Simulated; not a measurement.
# Charge state +2 of V_N (site 1) in Si3N4 (P6_3/m)

Wanted: the geometry of V_N (site 1) at charge +2 in Si3N4 (P6_3/m), and the states that it brings. We take a cell of 126 host atoms with 1 N taken out.

Calculated with an electronic-structure code; plane-wave PAW DFT, PBEsol; relaxation and single points of a defect supercell at fixed charge in a uniform background.

## Step 1: The structure

The cell holds 125 atoms: 54 Si and 71 N. Its edges and angles: a = 13.008 Å, b = 13.008 Å, c = 8.600 Å, α = 90.0°, β = 90.0°, γ = 120.0°. It derives from Si3N4 (space group P6_3/m). Nearest the centre at fractional (0.576, 0.453, 0.583): Si100 at 1.71 Å, Si59 at 1.71 Å, Si56 at 1.71 Å, N62 at 2.74 Å, N122 at 2.77 Å, N81 at 2.77 Å, N74 at 2.77 Å, N115 at 2.77 Å. The cell carries charge +2.

Screening for the image-charge correction: ε∞ = (4.29, 4.29, 4.37), ε0 = (8.29, 8.29, 8.25), from a response run on this crystal (DFPT, PBEsol) at that run's own cell.

The relaxed host is scaled by −1.5 % along all axes; the dielectric constants are those of the unstrained host.

The cell's shortest repeat is 8.6 Å.

The total moment is held at 1 μB.

## Step 2: Relaxation, PBEsol

Random displacements of about 0.05 Å break the site symmetry at the start, so that the relaxation can reach a distorted minimum if there is one. Forces are taken at one point at (¼, ¼, ¼). The cell holds 2 electrons fewer than the neutral one, with a uniform background that keeps it neutral on the whole. The electron count is odd, so at least one spin is unpaired; this run locks the moment at 1 μB.

The input, qp2_M1.relax/input.yaml:

```yaml
crystal:
  lattice:
    - [11.26513559, 6.50392907, 0.0]
    - [-11.26513559, 6.50392907, 0.0]
    - [0.0, 0.0, 2.86660194]
  atoms:
    - { symbol: Si, position: [0.01950046, 0.80655545, 0.75] }
    - { symbol: Si, position: [0.3528338, 0.47322211, 0.75] }
    - { symbol: Si, position: [0.68616713, 0.13988878, 0.75] }
    - { symbol: Si, position: [0.21294502, 0.01950046, 0.25] }
    - { symbol: Si, position: [0.54627835, 0.68616713, 0.25] }
    - { symbol: Si, position: [0.87961168, 0.3528338, 0.25] }
    - { symbol: Si, position: [0.13988878, 0.45372165, 0.25] }
    - { symbol: Si, position: [0.47322211, 0.12038832, 0.25] }
    - { symbol: Si, position: [0.80655545, 0.78705498, 0.25] }
    - { symbol: Si, position: [0.19344455, 0.21294502, 0.75] }
    - { symbol: Si, position: [0.52677789, 0.87961168, 0.75] }
    - { symbol: Si, position: [0.86011122, 0.54627835, 0.75] }
    - { symbol: Si, position: [0.12038832, 0.6471662, 0.75] }
    - { symbol: Si, position: [0.45372165, 0.31383287, 0.75] }
    - { symbol: Si, position: [0.78705498, 0.98049954, 0.75] }
    - { symbol: Si, position: [0.31383287, 0.86011122, 0.25] }
    - { symbol: Si, position: [0.6471662, 0.52677789, 0.25] }
    - { symbol: Si, position: [0.98049954, 0.19344455, 0.25] }
    - { symbol: "N", position: [0.0, 0.66666667, 0.75] }
    - { symbol: "N", position: [0.33333333, 0.33333333, 0.75] }
    - { symbol: "N", position: [0.66666667, 0.0, 0.75] }
    - { symbol: "N", position: [0.0, 0.33333333, 0.25] }
    - { symbol: "N", position: [0.33333333, 0.0, 0.25] }
    - { symbol: "N", position: [0.66666667, 0.66666667, 0.25] }
    - { symbol: "N", position: [0.21345843, 0.45653274, 0.75] }
    - { symbol: "N", position: [0.54679176, 0.12319941, 0.75] }
    - { symbol: "N", position: [0.8801251, 0.78986608, 0.75] }
    - { symbol: "N", position: [0.09025902, 0.8801251, 0.25] }
    - { symbol: "N", position: [0.42359235, 0.54679176, 0.25] }
    - { symbol: "N", position: [0.75692569, 0.21345843, 0.25] }
    - { symbol: "N", position: [0.12319941, 0.57640765, 0.25] }
    - { symbol: "N", position: [0.45653274, 0.24307431, 0.25] }
    - { symbol: "N", position: [0.78986608, 0.90974098, 0.25] }
    - { symbol: "N", position: [0.21013392, 0.09025902, 0.75] }
    - { symbol: "N", position: [0.54346726, 0.75692569, 0.75] }
    - { symbol: "N", position: [0.87680059, 0.42359235, 0.75] }
    - { symbol: "N", position: [0.1198749, 0.21013392, 0.25] }
    - { symbol: "N", position: [0.45320824, 0.87680059, 0.25] }
    - { symbol: "N", position: [0.78654157, 0.54346726, 0.25] }
    - { symbol: "N", position: [0.24307431, 0.78654157, 0.75] }
    - { symbol: "N", position: [0.57640765, 0.45320824, 0.75] }
    - { symbol: "N", position: [0.90974098, 0.1198749, 0.75] }
  supercell: [1, 1, 3]
  defects: [{ vacancy: 82 }]
total_charge: 2
basis:
  ecutwfc: 420
  xc_grid: 2
hamiltonian:
  xc: pbesol
  pseudopotentials: { kind: paw, paw: { folder: soft_1 }, xc_functional: pbe }
kpoints:
  mp_grid: { grid: [1, 1, 1], shift: [0.25, 0.25, 0.25] }
magnetization:
  spin_polarized: true
  initial_magnetization: 1
  spin_locking: { lock_magnetization: hard }
scf:
  occupations: { method: fixed }
  max_iter: 60
output:
  forces: true
  charged_corrections: { epsilon: [4.29, 4.29, 4.37], static_epsilon: [8.29, 8.29, 8.25] }
relax:
  f_tol: 0.02
  max_steps: 80
  random_displacement: { amplitude: 0.05, seed: 2989 }
checkpoint:
  write: "../qp2_M1.relax.run"
  compress: false
  write_wavefunctions: true
  write_every: 100000
```

Command:

```sh
$ dft run input.yaml --threads 4 --pin off --max-ram 15073MiB --backend cpu --events-out ev --progress --plain --runs-dir out
```

Numbers of over 12 decimals in the logs are rounded to 6 here.

The program printed:

```text
[... repeated set-up lines and file paths are left out, and long positions are rounded to six places ...]
Engine: dft, aarch64-unknown-linux-gnu
Pseudopotentials: kind: paw
Pseudopotential: Si, paw, valence charge 4, recommended cutoff 420 eV (normal), soft_1/Si.paw
Pseudopotential: N, paw, valence charge 5, recommended cutoff 420 eV (normal), soft_1/N.paw
Functional definition: PBEsol
  exchange = pbesol_x
  correlation = pbesol_c
Crystal: 125 atoms, lattice volume = 1260.175 Å³
Basis set: ecut = 420 eV, 24581 PW (Γ), exchange–correlation on 180×180×120 points (8 copies of the dense FFT grid, shifted against one another)
Bands: 410, of which v1, the nominal top of the filled ones, is band 285 counted from 1 (284 counted from 0)
Symmetry: 1 space group operations
k-points: 1
Non-local potential: Si, projectors of the file, l = 0: 2, l = 1: 2, l = 2: 1
Non-local potential: N, projectors of the file, l = 0: 2, l = 1: 2, l = 2: 1
PAW form: soft (Blöchl's): semilocal exchange-correlation on the pseudo side does not see the compensation charge
PAW frozen core: Si, regenerated for the run's functional, and the local potential with it (the file was generated under x = pbe(κ = 0.804, μ = 0.219515), c = pbe(β = 0.066725))
PAW frozen core: N, regenerated for the run's functional, and the local potential with it (the file was generated under x = pbe(κ = 0.804, μ = 0.219515), c = pbe(β = 0.066725))
PAW one-centre angular grid: Si, 110 points (default); XC on 64 Gauss nodes
PAW one-centre angular grid: N, 110 points (default); XC on 64 Gauss nodes
Initial density: superposition of atomic densities (chi_scale 0.1, normalization cell, long waves kept (reshape's long-wave potential 0.20 eV rms))
Starting moments: Σ|m| = 1 μB on 125 of 125 sites
Initial wavefunctions: pseudopotential atomic-orbital guess
Functional: x = pbesol(κ = 0.804, μ = 0.123457), c = pbesol(β = 0.046)
SCF iter   1: F=—  HF=-60700.368732 eV  |F-HF|=—  |Δ(HF+E_count)|=         —  Δρ=8.07e-2 (↑8.03e-2 ↓8.07e-2)  dr2=3.44e2  dr2_m=7.49e-2  M=1.000 μB ∫|m|=1.023 μB  β_m=0.30  ethr=3.10e-3  ⟨swp⟩=6.0  Hψ=3252  notcnv=0  defer=246
preconditioner: auto → Resta (q_TF=auto, 2.390 Å⁻¹)  ε∞=3.5  [insulator: Δε(μ)=0.592 eV  Ē_g=15.783 eV  n_scr=270 (ndim 8)  ℏωp=25.0 eV  f_vac=0.007  ε∞_Penn≈3.5]
spin=Collinear: Resta preconditioning applied to the charge; magnetization (m = ρ↑ − ρ↓) channel mixes plain (no charge-response kernel on spin).
SCF iter   2: F=—  HF=-60617.138371 eV  |F-HF|=—  |Δ(HF+E_count)|=    8.32e1  Δρ=4.12e-2 (↑4.12e-2 ↓4.03e-2)  dr2=8.48e1  dr2_m=3.89e-2  M=1.000 μB ∫|m|=1.221 μB  β_m=0.44  ethr=3.10e-3  ⟨swp⟩=3.5  Hψ=1418  notcnv=0  defer=246
SCF iter   3: F=—  HF=-60592.701542 eV  |F-HF|=—  |Δ(HF+E_count)|=    2.44e1  Δρ=1.53e-2 (↑1.49e-2 ↓1.53e-2)  dr2=6.19e0  dr2_m=2.88e-2  M=1.000 μB ∫|m|=1.114 μB  β_m=0.63  ethr=3.10e-3  ⟨swp⟩=3.0  Hψ=1159  notcnv=0  defer=246
SCF iter   4: F=—  HF=-60591.965064 eV  |F-HF|=—  |Δ(HF+E_count)|=   7.36e-1  Δρ=7.91e-3 (↑4.91e-3 ↓7.91e-3)  dr2=2.58e0  dr2_m=5.81e-2  M=1.000 μB ∫|m|=1.109 μB  β_m=0.57  ethr=1.09e-3  ⟨swp⟩=2.0  Hψ=1270  notcnv=0  defer=246
SCF iter   5: F=—  HF=-60591.633936 eV  |F-HF|=—  |Δ(HF+E_count)|=   3.31e-1  Δρ=6.65e-3 (↑1.36e-3 ↓6.65e-3)  dr2=1.56e0  dr2_m=1.12e-1  M=1.000 μB ∫|m|=1.122 μB  β_m=0.50  ethr=4.53e-4  ⟨swp⟩=2.0  Hψ=1019  notcnv=0  defer=247
SCF iter   6: F=—  HF=-60591.598159 eV  |F-HF|=—  |Δ(HF+E_count)|=   3.58e-2  Δρ=3.46e-3 (↑1.13e-3 ↓3.46e-3)  dr2=4.25e-1  dr2_m=2.61e-2  M=1.000 μB ∫|m|=1.094 μB  β_m=0.45  ethr=2.74e-4  ⟨swp⟩=2.0  Hψ=718  notcnv=0  defer=246
SCF iter   7: F=—  HF=-60591.579278 eV  |F-HF|=—  |Δ(HF+E_count)|=   1.89e-2  Δρ=2.20e-3 (↑7.26e-4 ↓2.20e-3)  dr2=1.54e-1  dr2_m=1.25e-2  M=1.000 μB ∫|m|=1.086 μB  β_m=0.66  ethr=7.48e-5  ⟨swp⟩=2.0  Hψ=582  notcnv=0  defer=246
SCF iter   8: F=—  HF=-60591.588164 eV  |F-HF|=—  |Δ(HF+E_count)|=   8.89e-3  Δρ=1.33e-3 (↑4.32e-4 ↓1.33e-3)  dr2=6.83e-2  dr2_m=3.75e-3  M=1.000 μB ∫|m|=1.083 μB  β_m=0.58  ethr=2.71e-5  ⟨swp⟩=3.0  Hψ=1018  notcnv=0  defer=247
SCF iter   9: F=—  HF=-60591.589622 eV  |F-HF|=—  |Δ(HF+E_count)|=   1.46e-3  Δρ=1.42e-3 (↑2.24e-4 ↓1.42e-3)  dr2=7.13e-2  dr2_m=5.57e-3  M=1.000 μB ∫|m|=1.087 μB  β_m=0.60  ethr=1.20e-5  ⟨swp⟩=2.0  Hψ=776  notcnv=0  defer=247
SCF iter  10: F=—  HF=-60591.588940 eV  |F-HF|=—  |Δ(HF+E_count)|=   6.82e-4  Δρ=1.52e-4 (↑1.05e-4 ↓1.52e-4)  dr2=1.07e-3  dr2_m=3.66e-5  M=1.000 μB ∫|m|=1.085 μB  β_m=0.64  ethr=1.20e-5  ⟨swp⟩=1.0  Hψ=579  notcnv=0  defer=246
SCF iter  11: F=—  HF=-60591.589187 eV  |F-HF|=—  |Δ(HF+E_count)|=   2.48e-4  Δρ=8.15e-5 (↑5.05e-5 ↓8.15e-5)  dr2=2.71e-4  dr2_m=1.13e-5  M=1.000 μB ∫|m|=1.087 μB  β_m=0.65  ethr=1.89e-7  ⟨swp⟩=2.0  Hψ=1184  notcnv=0  defer=246
SCF iter  12: F=—  HF=-60591.589414 eV  |F-HF|=—  |Δ(HF+E_count)|=   2.26e-4  Δρ=3.87e-5 (↑2.22e-5 ↓3.87e-5)  dr2=6.78e-5  dr2_m=2.15e-6  M=1.000 μB ∫|m|=1.087 μB  β_m=0.66  ethr=4.76e-8  ⟨swp⟩=2.0  Hψ=1034  notcnv=0  defer=246
SCF iter  13: F=—  HF=-60591.589470 eV  |F-HF|=—  |Δ(HF+E_count)|=   5.68e-5  Δρ=3.58e-5 (↑1.25e-5 ↓3.58e-5)  dr2=4.16e-5  dr2_m=2.64e-6  M=1.000 μB ∫|m|=1.087 μB  β_m=0.57  ethr=1.19e-8  ⟨swp⟩=2.0  Hψ=1019  notcnv=0  defer=246
SCF iter  14: F=—  HF=-60591.589477 eV  |F-HF|=—  |Δ(HF+E_count)|=   6.57e-6  Δρ=2.02e-5 (↑6.38e-6 ↓2.02e-5)  dr2=1.62e-5  dr2_m=1.14e-6  M=1.000 μB ∫|m|=1.087 μB  β_m=0.53  ethr=7.30e-9  ⟨swp⟩=2.0  Hψ=1012  notcnv=0  defer=246
SCF iter  15: F=—  HF=-60591.589478 eV  |F-HF|=—  |Δ(HF+E_count)|=   9.53e-7  Δρ=6.64e-6 (↑3.62e-6 ↓6.64e-6)  dr2=1.44e-6  dr2_m=9.67e-8  M=1.000 μB ∫|m|=1.087 μB  β_m=0.50  ethr=1.76e-9  ⟨swp⟩=3.0  Hψ=1852  notcnv=0
SCF iter  16: F=-60591.589478 eV  HF=-60591.589478 eV  |F-HF|=1.31e-9  |Δ(HF+E_count)|=   2.03e-7  Δρ=2.60e-6 (↑1.70e-6 ↓2.60e-6)  dr2=1.58e-7  dr2_m=1.87e-8  M=1.000 μB ∫|m|=1.087 μB  ethr=2.54e-10  ⟨swp⟩=2.0  Hψ=1355  notcnv=0
SCF 1 converged in 16 iterations: F = -60591.589478 eV  dr2 = 1.58e-7
  greatest PAW one-centre occupation: 0.804 electrons in one spin orbital (limit 2), on the N atom at site 21 (counted from 0), in its partial waves of l = 0
relax step   1: F+E_penalty+E_count = -60591.58947807 eV  Δ(F+E_penalty+E_count) = +0.000e0 eV  max|allowed force component| = 3.495e0 eV/Å  Δτ_max = 0.0000 Å  (16 SCF iters, dr2 threshold 1.00e-5 eV, accepted)
[... the SCF cycles and remarks between the steps are left out from here to the last step ...]
relax step   2: F+E_penalty+E_count = -60595.15294139 eV  Δ(F+E_penalty+E_count) = -3.563e0 eV  max|allowed force component| = 2.106e0 eV/Å  Δτ_max = 0.0543 Å  (10 SCF iters, dr2 threshold 1.00e-4 eV, accepted)
relax step   3: F+E_penalty+E_count = -60597.36284918 eV  Δ(F+E_penalty+E_count) = -2.210e0 eV  max|allowed force component| = 2.440e-1 eV/Å  Δτ_max = 0.0728 Å  (9 SCF iters, dr2 threshold 1.00e-4 eV, accepted)
relax step   4: F+E_penalty+E_count = -60597.37943946 eV  Δ(F+E_penalty+E_count) = -1.659e-2 eV  max|allowed force component| = 2.856e-1 eV/Å  Δτ_max = 0.0302 Å  (10 SCF iters, dr2 threshold 3.72e-6 eV, accepted)
relax step   5: F+E_penalty+E_count = -60597.38707718 eV  Δ(F+E_penalty+E_count) = -7.638e-3 eV  max|allowed force component| = 8.700e-2 eV/Å  Δτ_max = 0.0241 Å  (8 SCF iters, dr2 threshold 5.10e-6 eV, accepted)
relax step   6: F+E_penalty+E_count = -60597.38792697 eV  Δ(F+E_penalty+E_count) = -8.498e-4 eV  max|allowed force component| = 2.280e-2 eV/Å  Δτ_max = 0.0083 Å  (8 SCF iters, dr2 threshold 7.03e-7 eV, accepted)
SCF iter   1: F=—  HF=-60597.388789 eV  |F-HF|=—  |Δ(HF+E_count)|=         —  Δρ=1.30e-4 (↑1.27e-4 ↓1.30e-4)  dr2=6.40e-4  dr2_m=2.75e-6  M=1.000 μB ∫|m|=1.077 μB  β_m=0.30  ethr=1.33e-6  ⟨swp⟩=5.0  Hψ=1570  notcnv=0  defer=247
SCF iter   2: F=—  HF=-60597.388678 eV  |F-HF|=—  |Δ(HF+E_count)|=   1.12e-4  Δρ=9.34e-5 (↑9.30e-5 ↓9.34e-5)  dr2=3.24e-4  dr2_m=3.74e-7  M=1.000 μB ∫|m|=1.077 μB  β_m=0.62  ethr=1.12e-7  ⟨swp⟩=1.0  Hψ=836  notcnv=0  defer=247
SCF iter   3: F=—  HF=-60597.388627 eV  |F-HF|=—  |Δ(HF+E_count)|=   5.05e-5  Δρ=1.48e-4 (↑3.13e-5 ↓1.48e-4)  dr2=9.21e-4  dr2_m=4.79e-5  M=1.000 μB ∫|m|=1.077 μB  β_m=0.45  ethr=5.70e-8  ⟨swp⟩=2.0  Hψ=1019  notcnv=0  defer=241  recentre
SCF iter   4: F=—  HF=-60597.388574 eV  |F-HF|=—  |Δ(HF+E_count)|=   5.35e-5  Δρ=1.52e-5 (↑1.04e-5 ↓1.52e-5)  dr2=8.10e-6  dr2_m=2.70e-7  M=1.000 μB ∫|m|=1.077 μB  β_m=0.47  ethr=5.70e-8  ⟨swp⟩=2.0  Hψ=786  notcnv=0  defer=241
SCF iter   5: F=—  HF=-60597.388089 eV  |F-HF|=—  |Δ(HF+E_count)|=   4.85e-4  Δρ=1.11e-5 (↑6.12e-6 ↓1.11e-5)  dr2=4.60e-6  dr2_m=2.02e-7  M=1.000 μB ∫|m|=1.077 μB  β_m=0.46  ethr=1.42e-9  ⟨swp⟩=2.0  Hψ=1121  notcnv=0  defer=241
SCF iter   6: F=—  HF=-60597.388089 eV  |F-HF|=—  |Δ(HF+E_count)|=   2.03e-7  Δρ=3.79e-6 (↑3.33e-6 ↓3.79e-6)  dr2=4.45e-7  dr2_m=7.17e-9  M=1.000 μB ∫|m|=1.077 μB  β_m=0.53  ethr=8.09e-10  ⟨swp⟩=1.0  Hψ=579  notcnv=0  defer=241
iter 7 did not close the SCF: its close was put off for a magnetic moment that had not settled (scf_convergence_deferred on its scf_iter line)
SCF iter   7: F=-60597.388089 eV  HF=-60597.388089 eV  |F-HF|=2.91e-8  |Δ(HF+E_count)|=   5.03e-8  Δρ=1.63e-6 (↑1.20e-6 ↓1.63e-6)  dr2=9.59e-8  dr2_m=3.33e-9  M=1.000 μB ∫|m|=1.077 μB  β_m=0.51  ethr=1.76e-11  ⟨swp⟩=2.0  Hψ=2470  notcnv=0
SCF iter   8: F=-60597.388089 eV  HF=-60597.388089 eV  |F-HF|=9.39e-10  |Δ(HF+E_count)|=   7.60e-9  Δρ=5.43e-7 (↑4.99e-7 ↓5.43e-7)  dr2=1.30e-8  dr2_m=2.65e-10  M=1.000 μB ∫|m|=1.077 μB  ethr=1.68e-11  ⟨swp⟩=2.0  Hψ=2014  notcnv=0
SCF 7 converged in 8 iterations: F = -60597.388089 eV  dr2 = 1.30e-8
relax step   7: F+E_penalty+E_count = -60597.38808898 eV  Δ(F+E_penalty+E_count) = -1.620e-4 eV  max|allowed force component| = 1.030e-2 eV/Å  Δτ_max = 0.0049 Å  (8 SCF iters, accepted)
NSCF: frozen V_eff on 1 k-points
the band table was solved once a step of the walk had ended and its energy, with any forces and stress, was formed, with the checks that follow a solve (4326 applications of the Hamiltonian). They found nothing against the state; [...]
SCF converged after 8 iterations
Stability checked in part: among states of this total moment the steps that led to this state did not find it unstable. No probe was made; neither looks for a lower state of another moment (fixed_total_moment; see scf.lower_state_search)
Magnetization: 1.0000 μB (285.0000 up, 284.0000 down)
Absolute magnetization: 1.0785 μB (∫|ρ↑−ρ↓|, with the PAW one-centre terms)
Spin contamination: 0.0003 ħ² per cell (⟨S²⟩ above its minimum at these occupations)
Per-site moments (μB) at R_I (Å): [(-5.042798071705533e-5, 0.707081), (-3.720185838687862e-5, 0.705346), (-7.667909225590793e-5, 0.706029), [... 122 left out ...]
Free energy (F): -60597.388089 eV
Harris-Foulkes:  -60597.388089 eV  (|F-HF|=9.39e-10)
Internal energy: -60597.388089 eV  (E = F + TS)
E sigma→0 (E₀):  -60597.388089 eV
Fermi energy:    8.318483 (↑ 8.318483, ↓ 8.295079) eV
--- Per-component energies (eV) ---
  E_band       = 680.132690
  E_kinetic    = 11916.403688
  E_local      = -17943.920879  (includes V_loc(G=0)·N_el)
  E_nonlocal   = 3665.912177
  E_hartree    = 6357.226199
  E_xc         = -7333.990916
  E_vxc        = -8079.944538  (∫ρ·V_xc dr)
  E_paw        = -35685.959879  (= ΣΔE_a)
  E_vpaw       = -1592.835726  (= ΣTr[D̂ρ^β])
  E_aug_tail   = 0.065817  (compensation charges beyond the density's cutoff)
  E_ewald      = -21576.823590
  E_core_change = 3.699294  (= ΣΔE_core)
  E_smearing   = -0.000000  (= −TS)
  E_closure    = 0.000000  (closes the sum)
  E_deformation_potential = 33.892275  (in the stress; not in F)
  Σ components = -60597.388089   (vs F -60597.388089, Δ=0.00e0)
--- Forces (eV/Å), atoms counted from 1 ---
  atom   1  Si    -0.00141078     0.00054092    -0.00052703
  atom   2  Si     0.00218051    -0.00049429    -0.00060517
  [... 53 atoms left out ...]
  atom  56  Si     0.01030108    -0.00841283     0.00185706
  [... 2 atoms left out ...]
  atom  59  Si    -0.00375704     0.00128666     0.00117894
  [... 2 atoms left out ...]
  atom  62  N      0.00033709     0.00256863     0.00066805
  [... 3 atoms left out ...]
  atom  66  N     -0.00223108     0.00309155    -0.00178839
  [... 7 atoms left out ...]
  atom  74  N     -0.00319366     0.00066690     0.00119618
  [... 6 atoms left out ...]
  atom  81  N      0.00272102     0.00067202    -0.00186228
  [... 18 atoms left out ...]
  atom 100  Si    -0.00065884    -0.00160774    -0.00092373
  [... 6 atoms left out ...]
  atom 107  N     -0.00176845     0.00207410     0.00265475
  [... 7 atoms left out ...]
  atom 115  N     -0.00253033    -0.00058552     0.00102270
  [... 6 atoms left out ...]
  atom 122  N      0.00200980     0.00036281     0.00242549
  [... 3 atoms left out ...]
  max |Σ_I F_I| component: 5.79e-5 eV/Å
--- Charged-cell corrections in eV (Makov–Payne, q = +2.000 e, ε = [8.290, 8.290, 8.250]) ---
  F (periodic)     = -60597.388089  (uncorrected; the corrections below are reported, never added to it)
  E_corr1          = +0.886455  (monopole, q²α_M/2ε̄L, of the cell on which ε is isotropic)
  F Makov-Payne    = -60596.501634  (F + E_corr1; no measured alignment; for a localised charge, not one spread in a band: unchecked)
  no potential alignment in this run, which stands beside a crystal: run the host's input off dft write-host-input, and read the two finished runs by dft place-levels (neither reads a slab, a wire or a sheet, whose cell leaves a vacuum)
--- Band table (eV) ---
  k-point 0 ↑: bands = ["-9.6420", "-9.4697", "-9.4515", "-8.9877", [... 402 left out ...] "17.9282", "17.9460", "17.9751", "17.9859"]
  k-point 0 ↓: bands = ["-9.6300", "-9.4603", "-9.4361", "-8.9756", [... 402 left out ...] "17.9342", "17.9522", "17.9808", "17.9928"]
--- Relaxed structure (7 steps of the walk, 7 accepted, 0 SCFs on fresh bases) ---
  F+E_penalty+E_count = -60597.38808898 eV   max|allowed force component| = 1.030e-2 eV/Å
  atoms:
    - { symbol: Si, position: [0.020423, 0.807457, 0.250289] }
    - { symbol: Si, position: [0.355136, 0.474268, 0.249833] }
    [... 53 atoms left out ...]
    - { symbol: Si, position: [0.455829, 0.314790, 0.583031] }
    [... 2 atoms left out ...]
    - { symbol: Si, position: [0.642316, 0.524508, 0.419469] }
    [... 2 atoms left out ...]
    - { symbol: N, position: [0.338953, 0.338112, 0.583208] }
    [... 3 atoms left out ...]
    - { symbol: N, position: [0.664850, 0.665022, 0.420233] }
    [... 7 atoms left out ...]
    - { symbol: N, position: [0.464589, 0.247830, 0.418153] }
    [... 6 atoms left out ...]
    - { symbol: N, position: [0.780153, 0.538124, 0.419319] }
    [... 18 atoms left out ...]
    - { symbol: Si, position: [0.642369, 0.524617, 0.746547] }
    [... 6 atoms left out ...]
    - { symbol: N, position: [0.664883, 0.665100, 0.745976] }
    [... 7 atoms left out ...]
    - { symbol: N, position: [0.464613, 0.247855, 0.747944] }
    [... 6 atoms left out ...]
    - { symbol: N, position: [0.780217, 0.538218, 0.746581] }
    [... 3 atoms left out ...]
```

The job ended after 6.6 min (4 threads of Arm Neoverse V2, shared host; peak memory 5.3 GiB).

The steps of the relaxation:

| step | energy less that of the first step (eV) | largest force component (eV/Å) |
| --- | --- | --- |
| 1 | 0.0000 | 3.4947 |
| 2 | -3.5635 | 2.1058 |
| 3 | -5.7734 | 0.2440 |
| 4 | -5.7900 | 0.2856 |
| 5 | -5.7976 | 0.0870 |
| 6 | -5.7984 | 0.0228 |
| 7 | -5.7986 | 0.0103 |

The atoms that moved most (Å, from the sites as typed, ahead of the random displacement, the mean shift of all atoms taken out):

| atom | dx | dy | dz | length |
| --- | --- | --- | --- | --- |
| N115 | 0.040 | 0.080 | -0.017 | 0.091 |
| N74 | 0.040 | 0.080 | 0.014 | 0.090 |
| N122 | -0.009 | -0.079 | -0.028 | 0.084 |
| N81 | -0.009 | -0.080 | 0.024 | 0.084 |
| N62 | 0.013 | 0.064 | 0.000 | 0.065 |
| Si100 | -0.027 | -0.049 | -0.029 | 0.063 |
| Si59 | -0.026 | -0.050 | 0.025 | 0.061 |
| N76 | -0.006 | 0.050 | -0.001 | 0.051 |

The largest force component ends at 0.0103 eV/Å, within the tolerance of 0.02 eV/Å. The energy fell by 5.80 eV, counted from the randomly displaced start.

Neighbours of the ideal centre at the end:

| atom | distance (Å) |
| --- | --- |
| Si100 | 1.665 |
| Si59 | 1.669 |
| Si56 | 1.696 |
| N62 | 2.675 |
| N122 | 2.700 |
| N81 | 2.703 |
| N115 | 2.715 |
| N74 | 2.717 |
| N107 | 2.776 |
| N66 | 2.777 |

(Part 1 of 2 ends here.)

[Logs are printed without paths, hosts, clocks, repeated set-up lines and the standing remarks that a program may print on its own settings, such as how far it seeks lower states.]

[Hosts, paths, dates, database ids (printed as entryN), source tags and the programs' standing remarks are cut or masked in the printed files.]

[A defect's name tells the site on which it was built; relaxed atoms can leave that site.]

[For some hosts the program warned that the k-mesh of the response run may be too coarse for force constants and the static dielectric constant; such warnings are not shown here.]
